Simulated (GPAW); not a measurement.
Planning a run of GPAW 26.7.0 on FeS2 (Marcasite). The input:

```python
import json
import numpy as np
from gpaw.mpi import world
from gpaw.response.g0w0 import G0W0

gw = G0W0('full.gpw',
    filename='gw',
    kpts=[0, 8, 10, 13],
    bands=(18, 22),
    ecut=48,
    nbands=60,
    integrate_gamma='WS',
    ppa=True,
    xc='rALDA',
    fxc_mode='GWG')
gw.calculate()
res = {mode: {k: v for k, v in r.items() if k != 'sigma_eskwn'}
       for mode, r in gw.all_results.items()}

if world.rank == 0:
    with open('result.json', 'w') as f:
        json.dump(res, f, default=lambda x: x.tolist())
```

The database entry behind the starting cell differs from later determinations by our own check (an axis about 0.6 % short against later determinations), so it need not match the best structure at ambient conditions.

```sh
mpirun -n 4 gpaw python run.py
```

The stored states that it reads are on a 4×4×4 mesh. The structure is orthorhombic, space group Pnnm (No. 58). The conventional cell has a = 4.440 Å, b = 5.390 Å, c = 3.370 Å, α = 90.00°, β = 90.00°, γ = 90.00°. Nearest to Fe lie 6 S at 2.21 to 2.24 Å. S has 3 Fe at 2.21 to 2.24 Å and 1 S at 2.25 Å nearest. Farther neighbours and most contacts between anions are not listed.

Question: Estimate wall time and host memory on 4 MPI ranks of Intel Xeon Platinum 8375C at 2.90GHz (Ice Lake), shared host.

It took 3.6 min; on shared hardware allow 1.8 min to 7.2 min. Peak host memory was 2.4 GiB.

The screening grows as filled bands × empty bands × pairs of k points, times the square of the screening basis for the matrix.

[Paths, hosts, dates, memory and timing lines, banners, echoed tables and standing remarks are left out of the program output.]

[Logs are printed without paths, hosts, clocks, repeated set-up lines and the standing remarks that a program may print on its own settings, such as how far it seeks lower states.]

[Runs of the session that timed out or met a known fault of the program may be left out.]

[Hosts, paths, dates, database ids (printed as entryN), source tags and the programs' standing remarks are cut or masked in the printed files.]
